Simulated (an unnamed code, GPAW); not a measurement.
# From spin parameters to the magnetic ion

A crystal has the composition BaMSi2O6, where M is a 3d element. A calculation (PBEsol+U, spin-orbit coupling in second variation, the unnamed code) gives:

- S: 1/2
- g, averaged over the cell's ions: ⊥ 2.0594, ∥ 2.2070
- moment in its sphere: 0.62 μB

**Question.** Which ion is it, and why?

The crystal is BaCuSi2O6, space group I4/mmm. The spin sits on Cu, with 4 O at 1.96 Å round it. With the usual charges of the other elements M must be +2. High-spin ions of that charge with S = 1/2 are d9 and d1, Cu and Sc; the sign of the g shift picks Cu²⁺ d⁹. Low-spin ions are left aside. The shift is positive: in a shell more than half full the orbital moment adds to the spin.

Wall times in the study that this comes from, which may hold more runs than are used here (BaCuSi2O6, 20 atoms), on shared hosts:

| program | run | level | k-mesh | cutoff | hardware | runs | wall time |
| --- | --- | --- | --- | --- | --- | --- | --- |
| unnamed code | SCF and magnetic anisotropy | PBEsol+U, spin-polarised | 3×3×3 | 420 eV | 4 threads of Arm Neoverse V1 | 5 | 1.8 to 2 min each |
| unnamed code | SCF and magnetic anisotropy | PBEsol, spin-polarised | 3×3×3 | 420 eV | 4 threads of Arm Neoverse V1 | 1 | 1.9 min |
| unnamed code | SCF and magnetic anisotropy | LDA, spin-polarised | 3×3×3 | 420 eV | 4 threads of Arm Neoverse V1 | 1 | 48 s |
| unnamed code | relaxation of atoms | PBEsol+U, spin-polarised | 3×3×3 | 420 eV | 4 threads of Arm Neoverse V1 | 1 | 24 s |
| unnamed code | SCF and magnetic anisotropy | PBEsol+U, spin-polarised | 2×2×2 | 420 eV | 4 threads of Arm Neoverse V1 | 1 | 95 s |
| unnamed code | SCF and magnetic anisotropy | PBEsol+U, spin-polarised | 3×3×3 | 350 eV | 4 threads of Arm Neoverse V1 | 1 | 1.8 min |
| unnamed code | SCF and magnetic anisotropy | LDA+U, spin-polarised | 3×3×3 | 420 eV | 4 threads of Arm Neoverse V1 | 1 | 51 s |
| unnamed code | SCF and magnetic anisotropy (altered settings) | PBEsol+U, spin-polarised | 3×3×3 | 420 eV | 4 threads of Arm Neoverse V1 | 1 | 2 min |

[Hosts, paths, dates, database ids (printed as entryN), source tags and the programs' standing remarks are cut or masked in the printed files.]
